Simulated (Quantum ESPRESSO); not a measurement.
# Phonon transport in TePb (Fm-3m) with pw.x and phono3py, part 4 of 5

Wanted: κ(T) of TePb with its sensitivity to mesh, solver and scattering.

Experimental results on record:
- thermal conductivity 2.4 W/m/K near room temperature (given in “Ultralow thermal conductivity from transverse acoustic phonon suppression in distorted crystalline \alpha-MgAgSb”, 2020, arxiv:2001.07070)
- thermal conductivity 2.4 W/m/K near room temperature (given in “Ultralow thermal conductivity from transverse acoustic phonon suppression in distorted crystalline α-MgAgSb”, 2020, pmc:7029039)

Quantum ESPRESSO 7.5; DFT LDA, scalar-relativistic, plane waves, GBRV ultrasoft pseudopotentials.

So far. Step 3 (Finding the static equilibrium): After the last step pw.x solved the final cell once more on a basis chosen for it, which moves the energy without moving the atoms. Step 4 (Ground state at this cell): On a basis chosen for the relaxed cell the pressure is 0.01 GPa, small enough for phonons. The relaxed cell has a = 6.374 Å (conventional setting).

## 5. Zone-centre response

In a polar crystal the Born charges and ε∞ give the long-range dipole term that a finite supercell misses. They are those of this k-mesh and were not tested on a denser one; where the gap is small they converge slowly, and the LO modes with them.

The input, ph.in:

```
phonons
 &inputph
    prefix='x',
    outdir='./tmp',
    fildyn='x.dyn',
    tr2_ph=1.0d-18,
    epsil=.true.,
 /
0.000000000 0.000000000 0.000000000
```

The input, scf.in:

```
 &control
    calculation='scf',
    prefix='x',
    outdir='./tmp',
    pseudo_dir='./pseudo',
    tprnfor=.true.,
    tstress=.true.,
 /
 &system
    ibrav=0,
    nat=2,
    ntyp=2,
    ecutwfc=40.0,
    ecutrho=240.0,
    occupations='fixed',
    nbnd=12,
 /
 &electrons
    conv_thr=1.0d-12,
    mixing_beta=0.7,
    electron_maxstep=100,
 /
ATOMIC_SPECIES
 Te    127.6000  Te.upf
 Pb    207.2000  Pb.upf
CELL_PARAMETERS angstrom
     0.000000000    3.186781585    3.186781585
     3.186781585    0.000000000    3.186781585
     3.186781585    3.186781585    0.000000000
ATOMIC_POSITIONS crystal
 Te     0.500000000   0.500000000   0.500000000
 Pb     0.000000000   0.000000000   0.000000000
K_POINTS automatic
 8 8 8 0 0 0
```

On the command line:

```
$ OMP_NUM_THREADS=1 mpirun -n 16 ph.x -nk 16 -in ph.in > ph.out
```

Output:

```text
[banner, memory and clock lines left out]
Program PHONON v.7.5

     ./tmp/x.save/

     IMPORTANT: XC functional enforced from input :
     Exchange-correlation= PZ
                           (   1   1   0   0   0   0   0)
     Any further DFT definition will be discarded
     Please, verify this is what you really want

     G-vector sticks info

     Check: negative core charge=   -0.000002

     negative rho (up, down):  1.605E-02 0.000E+00
     Reading collected, re-writing distributed wavefunctions in ./tmp/

     Number and degeneracy of irreps per q-point
       N         xq(1)         xq(2)         xq(3)   N irreps
       1   0.000000000   0.000000000   0.000000000       2
        3   3

     Calculation of q =    0.0000000   0.0000000   0.0000000

     phonons

     bravais-lattice index     =            0
     lattice parameter (alat)  =       8.5166  a.u.
     unit-cell volume          =     436.8009 (a.u.)^3
     number of atoms/cell      =            2
     number of atomic types    =            2
     kinetic-energy cut-off    =      40.0000  Ry
     charge density cut-off    =     240.0000  Ry
     convergence threshold     =      1.0E-18
     beta                      =       0.7000
     number of iterations used =            4
     Exchange-correlation= PZ
                           (   1   1   0   0   0   0   0)

     celldm(1)=    8.51660  celldm(2)=    0.00000  celldm(3)=    0.00000
     celldm(4)=    0.00000  celldm(5)=    0.00000  celldm(6)=    0.00000

     crystal axes: (cart. coord. in units of alat)
               a(1) = (  0.0000  0.7071  0.7071 )
               a(2) = (  0.7071  0.0000  0.7071 )
               a(3) = (  0.7071  0.7071  0.0000 )

     reciprocal axes: (cart. coord. in units 2 pi/alat)
               b(1) = ( -0.7071  0.7071  0.7071 )
               b(2) = (  0.7071 -0.7071  0.7071 )
               b(3) = (  0.7071  0.7071 -0.7071 )

     Atoms inside the unit cell:

     Cartesian axes

     site n.  atom      mass           positions (alat units)
        1  Te    127.6000   tau(    1) = (    0.70711    0.70711    0.70711  )
        2  Pb    207.2000   tau(    2) = (    0.00000    0.00000    0.00000  )

     Computing dynamical matrix for
                    q = (   0.0000000   0.0000000   0.0000000 )

     49 Sym.Ops. (with q -> -q+G )

     G cutoff =  440.9444  (  27317 G-vectors)     FFT grid: ( 45, 45, 45)
     G cutoff =  293.9629  (  15009 G-vectors)  smooth grid: ( 36, 36, 36)
     number of k points=    29
                       cart. coord. in units 2pi/alat
        k(    1) = (   0.0000000   0.0000000   0.0000000), wk =   0.0039062
        k(    2) = (   0.0883883   0.0883883  -0.0883883), wk =   0.0312500
        k(    3) = (   0.1767767   0.1767767  -0.1767767), wk =   0.0312500
        k(    4) = (   0.2651650   0.2651650  -0.2651650), wk =   0.0312500
        k(    5) = (  -0.3535534  -0.3535534   0.3535534), wk =   0.0156250
        k(    6) = (   0.1767767   0.0000000   0.0000000), wk =   0.0234375
        k(    7) = (   0.2651650   0.0883883  -0.0883883), wk =   0.0937500
        k(    8) = (   0.3535534   0.1767767  -0.1767767), wk =   0.0937500
        k(    9) = (  -0.2651650  -0.4419417   0.4419417), wk =   0.0937500
        k(   10) = (  -0.1767767  -0.3535534   0.3535534), wk =   0.0937500
        k(   11) = (  -0.0883883  -0.2651650   0.2651650), wk =   0.0937500
        k(   12) = (   0.0000000  -0.1767767   0.1767767), wk =   0.0468750
        k(   13) = (   0.3535534   0.0000000   0.0000000), wk =   0.0234375
        k(   14) = (   0.4419417   0.0883883  -0.0883883), wk =   0.0937500
        k(   15) = (  -0.1767767  -0.5303301   0.5303301), wk =   0.0937500
        k(   16) = (  -0.0883883  -0.4419417   0.4419417), wk =   0.0937500
[...]
k(   22) = (   0.3535534   0.1767767   0.0000000), wk =   0.0937500
        k(   23) = (  -0.2651650  -0.4419417   0.6187184), wk =   0.1875000
        k(   24) = (  -0.1767767  -0.3535534   0.5303301), wk =   0.0937500
        k(   25) = (  -0.1767767  -0.5303301   0.7071068), wk =   0.0937500
        k(   26) = (  -0.0883883  -0.4419417   0.6187184), wk =   0.1875000
        k(   27) = (   0.0000000  -0.3535534   0.5303301), wk =   0.0937500
        k(   28) = (  -0.7071068   0.1767767  -0.0000000), wk =   0.0468750
        k(   29) = (  -0.7071068   0.3535534   0.0000000), wk =   0.0234375

     PseudoPot. # 1 for Te read from file:
     ./pseudo/Te.upf
     Pseudo is Ultrasoft + core correction, Zval =  6.0
     Using radial grid of  891 points,  5 beta functions with:
                l(1) =   0
                l(2) =   0
                l(3) =   1
                l(4) =   1
                l(5) =   2
     Q(r) pseudized with  6 coefficients,  rinner =    1.800   1.800   1.800
                                                       1.800   1.800

     PseudoPot. # 2 for Pb read from file:
     ./pseudo/Pb.upf
     Pseudo is Ultrasoft + core correction, Zval = 14.0
     Using radial grid of  899 points,  6 beta functions with:
                l(1) =   0
                l(2) =   0
                l(3) =   1
                l(4) =   1
                l(5) =   2
                l(6) =   2
     Q(r) pseudized with  6 coefficients,  rinner =    1.000   1.000   1.000
                                                       1.000   1.000

     Mode symmetry, O_h (m-3m)  point group:

     Electric field:
     Dielectric constant
     Born effective charges as d Force / d E

     Atomic displacements:
     There are    2 irreducible representations

     Representation     1      3 modes -  To be done

     Representation     2      3 modes -  To be done

     Alpha used in Ewald sum =   2.3000

     negative rho (up, down):  1.605E-02 0.000E+00

     Electric Fields Calculation

      thresh= 1.000E-02 alpha_mix =  0.700 |ddv_scf|^2 =  3.456E-07

      thresh= 5.879E-05 alpha_mix =  0.700 |ddv_scf|^2 =  4.417E-08

      thresh= 2.102E-05 alpha_mix =  0.700 |ddv_scf|^2 =  2.650E-09

      thresh= 5.148E-06 alpha_mix =  0.700 |ddv_scf|^2 =  7.782E-11

      thresh= 8.821E-07 alpha_mix =  0.700 |ddv_scf|^2 =  5.944E-13

      thresh= 7.710E-08 alpha_mix =  0.700 |ddv_scf|^2 =  1.445E-15

      thresh= 3.802E-09 alpha_mix =  0.700 |ddv_scf|^2 =  5.041E-17

      thresh= 7.100E-10 alpha_mix =  0.700 |ddv_scf|^2 =  2.676E-19

     End of electric fields calculation

          Dielectric constant in cartesian axis

          (      36.638840805      -0.000000000      -0.000000000 )
          (       0.000000000      36.638840805      -0.000000000 )
          (       0.000000000      -0.000000000      36.638840805 )

          Effective charges (d Force / dE) in cartesian axis without acoustic sum rule applied (asr)

           atom    1  Te    Mean Z*:       -5.99864
      Ex  (       -5.99864        0.00000        0.00000 )
      Ey  (        0.00000       -5.99864        0.00000 )
      Ez  (        0.00000        0.00000       -5.99864 )
           atom    2  Pb    Mean Z*:        5.92946
      Ex  (        5.92946        0.00000        0.00000 )
      Ey  (        0.00000        5.92946        0.00000 )
      Ez  (        0.00000        0.00000        5.92946 )

          Effective charges Sum: Mean:       -0.06918
             -0.06918        0.00000        0.00000
              0.00000       -0.06918        0.00000
              0.00000        0.00000       -0.06918

          Effective charges (d Force / dE) in cartesian axis with asr applied:
           atom    1  Te    Mean Z*:       -5.96405
      E*x (       -5.96405        0.00000        0.00000 )
      E*y (        0.00000       -5.96405        0.00000 )
      E*z (        0.00000        0.00000       -5.96405 )
           atom    2  Pb    Mean Z*:        5.96405
      E*x (        5.96405       -0.00000       -0.00000 )
      E*y (       -0.00000        5.96405       -0.00000 )
      E*z (       -0.00000       -0.00000        5.96405 )

     Representation #   1 modes #   1   2   3

     Self-consistent Calculation

      thresh= 1.000E-02 alpha_mix =  0.700 |ddv_scf|^2 =  1.570E-06

      thresh= 1.253E-04 alpha_mix =  0.700 |ddv_scf|^2 =  5.966E-07

      thresh= 7.724E-05 alpha_mix =  0.700 |ddv_scf|^2 =  3.738E-10

      thresh= 1.933E-06 alpha_mix =  0.700 |ddv_scf|^2 =  1.939E-11

      thresh= 4.403E-07 alpha_mix =  0.700 |ddv_scf|^2 =  7.649E-13

      thresh= 8.746E-08 alpha_mix =  0.700 |ddv_scf|^2 =  1.332E-15

      thresh= 3.650E-09 alpha_mix =  0.700 |ddv_scf|^2 =  6.475E-17

      thresh= 8.047E-10 alpha_mix =  0.700 |ddv_scf|^2 =  3.091E-19

     End of self-consistent calculation

     Convergence has been achieved

     Representation #   2 modes #   4   5   6

     Self-consistent Calculation

      thresh= 1.000E-02 alpha_mix =  0.700 |ddv_scf|^2 =  2.886E-08

      thresh= 1.699E-05 alpha_mix =  0.700 |ddv_scf|^2 =  4.709E-09

      thresh= 6.862E-06 alpha_mix =  0.700 |ddv_scf|^2 =  2.560E-10

      thresh= 1.600E-06 alpha_mix =  0.700 |ddv_scf|^2 =  8.561E-12

      thresh= 2.926E-07 alpha_mix =  0.700 |ddv_scf|^2 =  3.808E-14

      thresh= 1.951E-08 alpha_mix =  0.700 |ddv_scf|^2 =  6.425E-16

      thresh= 2.535E-09 alpha_mix =  0.700 |ddv_scf|^2 =  8.859E-18

      thresh= 2.976E-10 alpha_mix =  0.700 |ddv_scf|^2 =  7.909E-20

     End of self-consistent calculation

     Convergence has been achieved

     Number of q in the star =    1
     List of q in the star:
          1   0.000000000   0.000000000   0.000000000

          Dielectric constant in cartesian axis

          (      36.638840805      -0.000000000      -0.000000000 )
          (       0.000000000      36.638840805      -0.000000000 )
          (       0.000000000      -0.000000000      36.638840805 )

          Effective charges (d Force / dE) in cartesian axis without acoustic sum rule applied (asr)

           atom    1  Te    Mean Z*:       -5.99864
      Ex  (       -5.99864        0.00000        0.00000 )
      Ey  (        0.00000       -5.99864        0.00000 )
      Ez  (        0.00000        0.00000       -5.99864 )
           atom    2  Pb    Mean Z*:        5.92946
      Ex  (        5.92946        0.00000        0.00000 )
      Ey  (        0.00000        5.92946        0.00000 )
      Ez  (        0.00000        0.00000        5.92946 )

          Effective charges Sum: Mean:       -0.06918
             -0.06918        0.00000        0.00000
              0.00000       -0.06918        0.00000
              0.00000        0.00000       -0.06918

          Effective charges (d Force / dE) in cartesian axis with asr applied:
           atom    1  Te    Mean Z*:       -5.96405
      E*x (       -5.96405        0.00000        0.00000 )
      E*y (        0.00000       -5.96405        0.00000 )
      E*z (        0.00000        0.00000       -5.96405 )
           atom    2  Pb    Mean Z*:        5.96405
      E*x (        5.96405       -0.00000       -0.00000 )
      E*y (       -0.00000        5.96405       -0.00000 )
      E*z (       -0.00000       -0.00000        5.96405 )

     Diagonalizing the dynamical matrix

     q = (    0.000000000   0.000000000   0.000000000 )

 **************************************************************************
     freq (    1) =      -0.142709 [THz] =      -4.760263 [cm-1]
     freq (    2) =      -0.142709 [THz] =      -4.760263 [cm-1]
     freq (    3) =      -0.142709 [THz] =      -4.760263 [cm-1]
     freq (    4) =       1.276548 [THz] =      42.581066 [cm-1]
     freq (    5) =       1.276548 [THz] =      42.581066 [cm-1]
     freq (    6) =       1.276548 [THz] =      42.581066 [cm-1]
 **************************************************************************

     Mode symmetry, O_h (m-3m)  point group:

     freq (   1-   3) =         -4.8  [cm-1]   --> T_1u G_15  G_4- I
     freq (   4-   6) =         42.6  [cm-1]   --> T_1u G_15  G_4- I
```

Run time: 46 s. Hardware: 16 MPI ranks of Arm Neoverse V2, shared host.

Numbers from this step:

* Γ frequencies: -4.76, -4.76, -4.76, 42.58, 42.58, 42.58 cm⁻¹ (negative: imaginary)
* Γ symmetry: T_1u G_15 G_4- I, T_1u G_15 G_4- I, T_1u G_15 G_4- I, T_1u G_15 G_4- I, T_1u G_15 G_4- I, T_1u G_15 G_4- I

ε∞:

```
36.64  0.00  0.00
 0.00 36.64  0.00
 0.00  0.00 36.64
```

Born charge (rows field, columns displacement), before the sum rule (e), principal values of the symmetric part by kind of site:

| atom | atoms with these values | low | middle | high | mean |
| --- | --- | --- | --- | --- | --- |
| Te1 | 1 | -6.00 | -6.00 | -6.00 | -6.00 |
| Pb2 | 1 | 5.93 | 5.93 | 5.93 | 5.93 |

In full for Pb2:

```
5.93 0.00 0.00
0.00 5.93 0.00
0.00 0.00 5.93
```

The Born charges sum to zero within 0.069 e; the rest is removed before use. Acoustic frequencies in this log differ from zero by the error of the sum rule, which ph.x does not impose.

(Continued in part 5 of 5.)

[Logs are printed without paths, hosts, clocks, repeated set-up lines and the standing remarks that a program may print on its own settings, such as how far it seeks lower states.]

[Hosts, paths, dates, database ids (printed as entryN), source tags and the programs' standing remarks are cut or masked in the printed files.]

[A step with changed settings may run another functional than the one named; its input shows which.]

[Of the runs on displaced cells, only some may be shown.]
